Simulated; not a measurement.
# Ga4AsP3 (As on 25 % of the P sites, one arrangement): spectral function in the small cell's zone, part 2 of 3

Aim: the bands of Ga4AsP3 (As on 25 % of the P sites, one arrangement) unfolded onto the small cell's zone, to see what the second element does to them.

DFT, PBE, plane-wave PAW, default files, scalar-relativistic.

So far: The starting structure; Relaxation; Unfolding onto the small cell.

The structure was built from a prototype and need not be the compound's stable phase.

## (3) Unfolding onto the small cell (continued)

A(k,E), total over k along the path and E. Zero: valence-band maximum.

Values in eV⁻¹, 12 rows by 16 columns, each cell a mean:
```
0.84 0.87 0.57 0.09 0.35 0.15 0.49 0.71 0.59 0.59 0.17 0.07 0.20 0.49 0.30 0.36
0.57 0.63 0.78 0.88 0.93 0.74 0.39 0.20 0.65 0.60 0.73 0.33 0.46 0.10 0.10 0.97
0.50 0.10 0.44 0.89 0.48 0.13 0.05 0.05 0.20 0.54 0.24 0.62 0.37 0.03 0.02 0.52
1.40 0.14 0.07 0.09 0.06 0.04 0.04 0.17 0.88 1.59 0.45 0.17 0.11 0.03 0.02 0.07
1.14 0.98 0.12 0.08 0.06 0.06 0.23 0.68 1.07 0.93 1.31 1.23 0.59 0.07 0.03 0.06
0.27 1.07 0.92 0.20 0.17 0.36 0.64 0.51 0.56 0.27 0.32 0.52 0.98 0.42 0.06 0.14
0.06 0.45 0.86 1.52 1.15 0.60 0.23 0.55 0.34 0.07 0.34 0.07 0.29 0.68 0.45 1.34
0.03 0.26 0.25 0.17 0.55 0.70 0.68 0.47 0.05 0.03 0.31 0.04 0.05 0.71 1.30 0.41
0.01 0.05 0.38 0.06 0.08 0.25 0.26 0.43 0.02 0.02 0.17 0.21 0.03 0.11 0.14 0.06
0.01 0.02 0.35 0.20 0.08 0.13 0.50 0.14 0.02 0.01 0.05 0.38 0.09 0.14 0.11 0.08
0.01 0.01 0.08 0.66 0.75 0.77 0.37 0.02 0.01 0.01 0.02 0.34 0.77 0.76 0.77 0.75
0.01 0.01 0.02 0.10 0.14 0.09 0.04 0.01 0.01 0.01 0.01 0.04 0.10 0.07 0.10 0.15
```
Columns: k along the path (Å⁻¹) from 0 to 5.13 (not evenly spaced); rows upwards: E (eV) from -8.04 to 3.56.

Peaks of A(k,E) at the labelled points: for each region the eleven nearest the zero at most, each over 6 % of that point's highest, and the highest may be left out; weight and spread sum the levels within three half widths or 0.3 eV, so near peaks share levels. Peaks of the spectral function:

```
point  weight on  E (eV)  A (1/eV)  weight near the peak  rms spread of levels (eV)
    Γ      total   -0.04      4.52                 2.847                      0.023
    Γ      total    1.42     1.449                 1.021                      0.103
    X      total   -6.86     1.538                 0.999                      0.058
    X      total   -2.76     3.047                 1.973                      0.037
    X      total     1.7     2.436                 1.989                      0.149
    U      total   -6.66     1.533                 0.994                      0.048
    U      total      -4     1.593                 0.979                          0
    U      total   -2.36     1.555                 0.969                      0.041
    U      total    2.02     1.522                 0.983                      0.092
    K      total   -6.64     1.592                 0.991                          0
    K      total      -4     1.597                 0.982                          0
    K      total   -2.38     1.565                 0.975                      0.062
    K      total    2.02     1.531                  0.96                      0.049
    L      total    -6.7     1.439                 0.998                      0.074
    L      total   -1.22     2.594                  1.93                      0.097
    L      total   -0.04     0.221                 0.064                      0.024
    L      total    1.42     1.459                     1                      0.088
    W      total   -6.64     1.588                 0.989                          0
    W      total    -3.6     2.494                 1.989                      0.132
```

Edge weights, by row:

```
state (among the solved points)  E (eV)   k1  k2   k3  weight
                    valence top       0    0   0    0   0.923
                    valence top       0    0   0  0.5   0.033
                    valence top       0  0.5   0    0   0.033
                    valence top       0  0.5   0  0.5   0.011
              conduction bottom    1.31    0   0    0   0.426
              conduction bottom    1.31  0.5   0    0   0.242
              conduction bottom    1.31    0   0  0.5   0.242
              conduction bottom    1.31  0.5   0  0.5   0.089
```

The DOS has structure finer than the step of the table below, so its rows give means over 1 eV, whole bins alone (the curve runs from -16.6 to 4.19 eV). Peaks (eV: height): total -14.6: 275; P 3p -6.5: 5.77, -3.4: 4.83, -2.5: 6.93, 2.6: 3.46; Ga 4p -3.3: 3.25, -2.5: 4.13, 2.6: 4.59, 4.0: 3.99; Ga 4s -10.7: 1.43, -6.5: 7.00, 2.6: 3.71; P 3s -14.8: 1.40, -9.8: 4.96, 2.6: 1.54.

Table of DOS by E, zero at the valence-band maximum; means over each step; 7 of 8 lines; values in states/eV/cell:

```
E (eV)    total    P 3p    Ga 4p    Ga 4s     P 3s    As 4p    As 4s
   -16        0       0        0        0        0        0        0
   -15     68.8   0.217    0.107   0.0266    0.338   0.0583    0.128
   -14     11.2  0.0203  0.00371   6.7e-4  0.00431   0.0115  0.00232
   -13    0.109  9.3e-4  0.00620   0.0443   0.0376   3.6e-4   0.0183
   -12     2.52  0.0695    0.459    0.717    0.750   0.0251    0.439
   -11     5.93   0.174     1.37     1.08     2.01   0.0643     1.01
   -10     7.43   0.114     1.98    0.605     3.52   0.0417    0.866
    -9  0.00591  7.3e-6  0.00179   3.4e-5  0.00355        0   2.7e-4
    -8        0       0        0        0        0        0        0
    -7     3.44    1.24    0.236     1.56   0.0660    0.284   0.0263
    -6     7.46    2.45    0.768     2.78    0.441    0.804    0.132
    -5     2.54   0.902    0.276    0.717    0.281    0.240   0.0916
    -4     5.36    2.41     1.63    0.392    0.199    0.606   0.0547
    -3     10.4    4.94     3.23    0.450    0.205     1.36   0.0556
    -2     11.3    5.77     3.19    0.280    0.124     1.75   0.0456
    -1     6.68    3.23     1.56   0.0853   0.0391     1.64   0.0148
     0    0.863   0.434    0.141  0.00145   7.8e-4    0.268   2.8e-4
     1    0.175  0.0163   0.0558   0.0458   0.0318  0.00305  0.00875
     2     6.25    1.12     1.88     1.42    0.745    0.238    0.174
     3     10.5    2.18     2.92     2.27    0.864    0.676    0.295
```

Sums over each group's atoms; a table of it gives point samples, which can step over narrow peaks. Table of DOS of the group by E, zero at the valence-band maximum; 7 of 15 lines; values in states/eV:

```
E (eV)  P10: P 3p  Ga2: Ga 4p  P9: P 3p  As14: As 4p  P10: P 3s  Ga2: Ga 4s  Ga1: Ga 4p
   -16          0           0         0            0          0           0           0
   -15    0.00763      0.0201   0.00670       7.6e-4     0.0903     0.00473     0.00607
   -14          0           0         0            0          0           0           0
   -13          0           0         0            0     4.6e-6      4.2e-6           0
   -12     0.0491       0.236    0.0235       0.0248      0.525       0.380       0.115
   -11      0.108       0.578    0.0496       0.0570      0.988       0.485       0.324
   -10     0.0848        1.26    0.0393       0.0495       2.83       0.323       0.499
    -9          0           0         0            0          0           0           0
    -8          0           0         0            0          0           0           0
    -7     0.0533     0.00321    0.0348       0.0147     4.1e-4      0.0505     0.00124
    -6       1.40       0.340     0.637        0.704      0.302        1.11       0.166
    -5      0.682       0.172     0.345        0.272      0.214       0.388      0.0751
    -4       1.78       0.945      1.01        0.555      0.134       0.190       0.341
    -3       3.15        1.56      1.53         1.42      0.163       0.243       0.795
    -2       4.05        1.56      1.60         1.70     0.0765       0.122       0.777
    -1       2.04       0.780      1.24         1.70     0.0450      0.0602       0.466
     0      0.172      0.0276    0.0643        0.141     4.9e-5      2.2e-5      0.0256
     1     1.0e-5      3.0e-5    5.3e-6            0     4.9e-5      2.2e-5      1.6e-5
     2      0.791        1.10     0.432        0.239      0.644       0.912       0.453
     3       1.37        1.34     0.529        0.710      0.471        1.04       0.807
     4      0.555        1.70     0.335        0.402      0.343       0.309       0.691
```

Simulated valence spectra by photon energy, shown to 13 eV, since a deeper line would dwarf them at some energies; the 100 % can be that line's tail at the edge; this run's widths, added to any smearing of the DOS itself: Gaussian 0.45 eV, Lorentzian 0.05 eV plus 0.05 an eV of depth. The intensity by binding energy, zero at the valence-band maximum; values in % of the maximum within 13 eV:

```
binding energy (eV)  21.2 eV  40.8 eV  1486.7 eV  2150 eV  8047.8 eV
               -1.0    0.996     1.67       1.68     1.30      0.656
               -0.5     1.71     2.26       2.12     1.68      0.865
                0.0     10.7     8.47       6.29     5.40       2.64
                0.5     39.7     27.8       20.0     17.9       9.05
                1.0     71.9     52.5       36.4     32.8       17.4
                1.5     95.2     74.4       48.6     43.4       23.1
                2.0     98.4     81.6       53.2     47.9       27.5
                2.5     99.7     85.5       55.8     50.5       30.3
                3.0     83.0     72.6       50.3     46.4       30.5
                3.5     69.7     63.0       45.0     41.8       28.8
                4.0     42.2     43.6       32.3     30.4       23.5
                4.5     16.8     25.6       22.0     21.8       21.4
                5.0     17.5     29.4       27.2     27.7       29.4
                5.5     22.9     38.1       36.5     37.7       41.6
                6.0     35.4     56.5       56.0     58.9       68.0
                6.5     43.2     69.7       70.7     75.3       90.5
                7.0     14.8     27.2       28.3     29.0       33.2
                7.5     4.03     11.1       12.1     10.9       9.93
                8.0     2.31     9.71       10.9     9.21       7.08
                8.5     2.07     11.7       12.9     10.9       8.15
                9.0     2.97     18.7       19.6     17.4       14.0
                9.5     8.00     47.4       46.0     44.2       39.7
               10.0     16.4     93.6       90.3     89.8       86.2
               10.5     16.5     96.5       99.0     98.9       99.6
               11.0     10.8     76.7       83.9     82.0       82.3
               11.5        -     60.8       69.9     64.8       60.4
               12.0        -     53.2       64.6     54.7       43.4
               12.5        -     53.0       67.7     50.1       26.5
```

Maxima picked by a test of local sharpness, so broad peaks and shoulders can be missing; peaks within 0.45 eV of a curve's cut are left out. Valence peaks, by row:

```
photon energy (eV)  binding energy (eV)  height (% of the maximum within 13 eV)  main shell  its share (%)
              21.2                10.24                                   17.49       Ga 4p          62.61
              21.2                6.388                                   45.23       As 4p          43.28
              21.2                2.438                                     100        P 3p          40.08
              21.2                1.788                                    99.8       As 4p          43.09
              40.8                14.64                                   912.2       Ga 3d          98.95
              40.8                10.29                                     100        P 3s          66.46
              40.8                6.388                                   72.09        P 3p          36.09
              40.8                2.438                                   85.68        P 3p          62.81
              1487                14.64                                    1236       Ga 3d          99.34
              1487                10.39                                     100        P 3s          44.64
              1487                6.388                                   72.87       Ga 4s          57.63
              1487                2.488                                   55.87       As 4p          27.53
              2150                14.64                                   766.9       Ga 3d          98.87
              2150                10.39                                     100        P 3s           46.3
              2150                6.388                                   77.58       Ga 4s          64.51
              2150                2.488                                   50.54       As 4p           29.9
              8048                14.64                                   98.24       Ga 3d          90.62
              8048                10.44                                     100        P 3s          39.55
              8048                6.438                                   92.81       Ga 4s          82.33
```

Shapes are the site's partial DOS without matrix elements, which overweights lines from ligand s bands. Intensity against emission energy less the core level's binding energy, zero at the valence-band maximum; read off at these points; 7 of 12 lines; values in % of the unpolarised maximum:

```
emission energy less the core level's binding energy (eV)  Ga K-beta valence  Ga L3-N1  P K-beta  P K-beta, E along x  P K-beta, E along y  P K-beta, E along z  P L2,3
                                                   -16.50               3.34      1.38     0.586                0.588                0.584                0.588    1.04
                                                   -16.00               4.01      1.68     0.809                0.811                0.806                0.811    1.59
                                                   -15.50               4.89      2.14      1.29                 1.30                 1.29                 1.30    3.09
                                                   -15.00               5.95      2.79      2.28                 2.29                 2.27                 2.29    7.86
                                                   -14.50               7.02      3.49      2.68                 2.69                 2.66                 2.69    7.89
                                                   -14.00               8.27      4.39      1.80                 1.80                 1.79                 1.80    4.10
                                                   -13.50               10.2      6.24      1.30                 1.30                 1.30                 1.30    3.92
                                                   -13.00               13.4      10.1      1.25                 1.26                 1.25                 1.26    6.18
                                                   -12.50               18.2      17.0      1.54                 1.54                 1.54                 1.54    13.9
                                                   -12.00               24.8      24.9      2.12                 2.12                 2.11                 2.12    25.2
                                                   -11.50               32.3      31.1      2.81                 2.82                 2.78                 2.82    38.9
                                                   -11.00               39.4      34.9      3.44                 3.46                 3.39                 3.46    59.7
                                                   -10.81               41.4      35.3      3.61                 3.63                 3.56                 3.63    70.6
                                                   -10.50               43.4      33.8      3.69                 3.70                 3.66                 3.70    89.0
                                                   -10.41               43.6      32.8      3.66                 3.68                 3.64                 3.68    93.2
                                                   -10.00               41.5      25.7      3.28                 3.29                 3.25                 3.29    97.6
                                                    -9.50               34.1      16.7      2.76                 2.77                 2.73                 2.77    43.2
                                                    -9.00               26.0      12.4      2.86                 2.88                 2.84                 2.88    12.5
                                                    -8.50               20.9      12.4      3.61                 3.63                 3.58                 3.63    5.98
                                                    -8.00               18.9      16.4      5.31                 5.34                 5.24                 5.34    3.77
                                                    -7.50               19.8      28.1      9.52                 9.59                 9.37                 9.59    2.97
                                                    -7.00               23.2      59.2      22.3                 22.5                 21.9                 22.5    3.86
                                                    -6.50               27.8      97.9      42.0                 42.3                 41.3                 42.3    11.2
                                                    -6.41               28.5      99.8      43.1                 43.4                 42.5                 43.4    12.5
                                                    -6.00               31.1      86.1      37.8                 37.9                 37.7                 37.9    13.5
                                                    -5.50               33.9      59.3      29.3                 29.2                 29.4                 29.2    11.6
                                                    -5.00               39.2      41.5      26.0                 26.0                 26.2                 26.0    10.0
                                                    -4.50               49.9      30.5      29.6                 29.6                 29.6                 29.6    7.66
                                                    -4.00               66.6      25.1      48.9                 48.9                 48.9                 48.9    7.62
                                                    -3.50               83.7      23.0      69.3                 69.3                 69.4                 69.3    7.87
                                                    -3.00               95.7      20.9      84.4                 84.6                 84.0                 84.6    7.19
                                                    -2.50              100.0      17.7      99.2                 99.7                 98.2                 99.7    5.58
                                                    -2.41               99.8      17.2      99.9                  100                 98.8                  100    5.52
                                                    -2.31               99.2      16.5      99.9                  100                 98.7                  100    5.33
                                                    -2.00               95.0      14.1      97.2                 97.9                 95.8                 97.9    4.46
                                                    -1.50               82.1      10.0      86.0                 85.8                 86.6                 85.8    2.58
                                                    -1.00               64.0      6.84      60.8                 59.7                 63.1                 59.7    2.03
                                                    -0.50               45.5      4.25      35.0                 34.2                 36.5                 34.2   0.704
                                                     0.00               30.6      2.70      16.1                 15.9                 16.5                 15.9   0.301
                                                     0.50               20.7      1.99      7.18                 7.11                 7.32                 7.11   0.246
                                                     1.00               14.7      1.59      4.37                 4.33                 4.44                 4.33   0.214
```

Sums over each group's atoms; left-over states aren't shared out by site. Site centres, by row:

```
group  element  shell  occupied states  centre of occupied part (eV)  centre up to the window's top (eV)
  Ga1       Ga     4s             2.18                        -7.052                              -3.761
  Ga1       Ga     4p            3.763                        -4.821                              -2.348
  Ga1       Ga     3d            19.97                        -14.49                              -14.48
  Ga2       Ga     4s            4.366                        -7.125                              -3.795
  Ga2       Ga     4p            7.484                        -4.933                              -2.223
  Ga2       Ga     3d            39.94                        -14.57                              -14.56
  Ga6       Ga     4s            2.188                        -7.188                              -3.833
  Ga6       Ga     4p            3.719                        -5.036                              -2.093
  Ga6       Ga     3d            19.97                        -14.65                              -14.63
   P9        P     3s            2.674                        -9.749                              -7.104
   P9        P     3p            7.324                        -3.394                              -2.325
  P10        P     3s            5.339                        -9.724                              -7.129
  P10        P     3p            14.65                        -3.379                              -2.336
 As14       As     4s            2.888                        -10.09                              -7.833
 As14       As     4p            7.152                        -3.085                              -2.139
```

Recipe: projected DOS times atomic cross section and asymmetry factor (linear light, 30° from the polarisation), occupied states only, Fermi edge at 300 K, a Lorentzian width of 0.05 eV growing by 0.05 eV per eV of binding energy, and a resolution of 0.45 eV. Curves are cut 10 eV under the photon energy, above any shell that the free atom's threshold puts out of reach, or at the lower edge of the window: 11.2 eV at 21.2 eV, 16.6 eV at 40.8 eV, 16.6 eV at 1486.7 eV, 16.6 eV at 2150 eV and 16.6 eV at 8047.8 eV. Matrix elements of the solid and inelastic losses aren't modelled, nor non-dipole terms, which matter above 3 keV.

Cost of the run (SCF, states at listed k-points, fields at the nuclei and DOS, PBE, Ga4AsP3, 16 atoms, k-mesh 6×6×6, cutoff 420 eV): 75 s of wall time on 4 threads of Intel Xeon Platinum 8488C (Sapphire Rapids), shared host.

[end of part 2 of 3]

[Logs are printed without paths, hosts, clocks, repeated set-up lines and the standing remarks that a program may print on its own settings, such as how far it seeks lower states.]

[Hosts, paths, dates, database ids (printed as entryN), source tags and the programs' standing remarks are cut or masked in the printed files.]

[Maps of the electrostatic potential energy from the program leave out the sawtooth potential of an applied field or a dipole correction, so their vacuum need not be flat; work functions include it.]
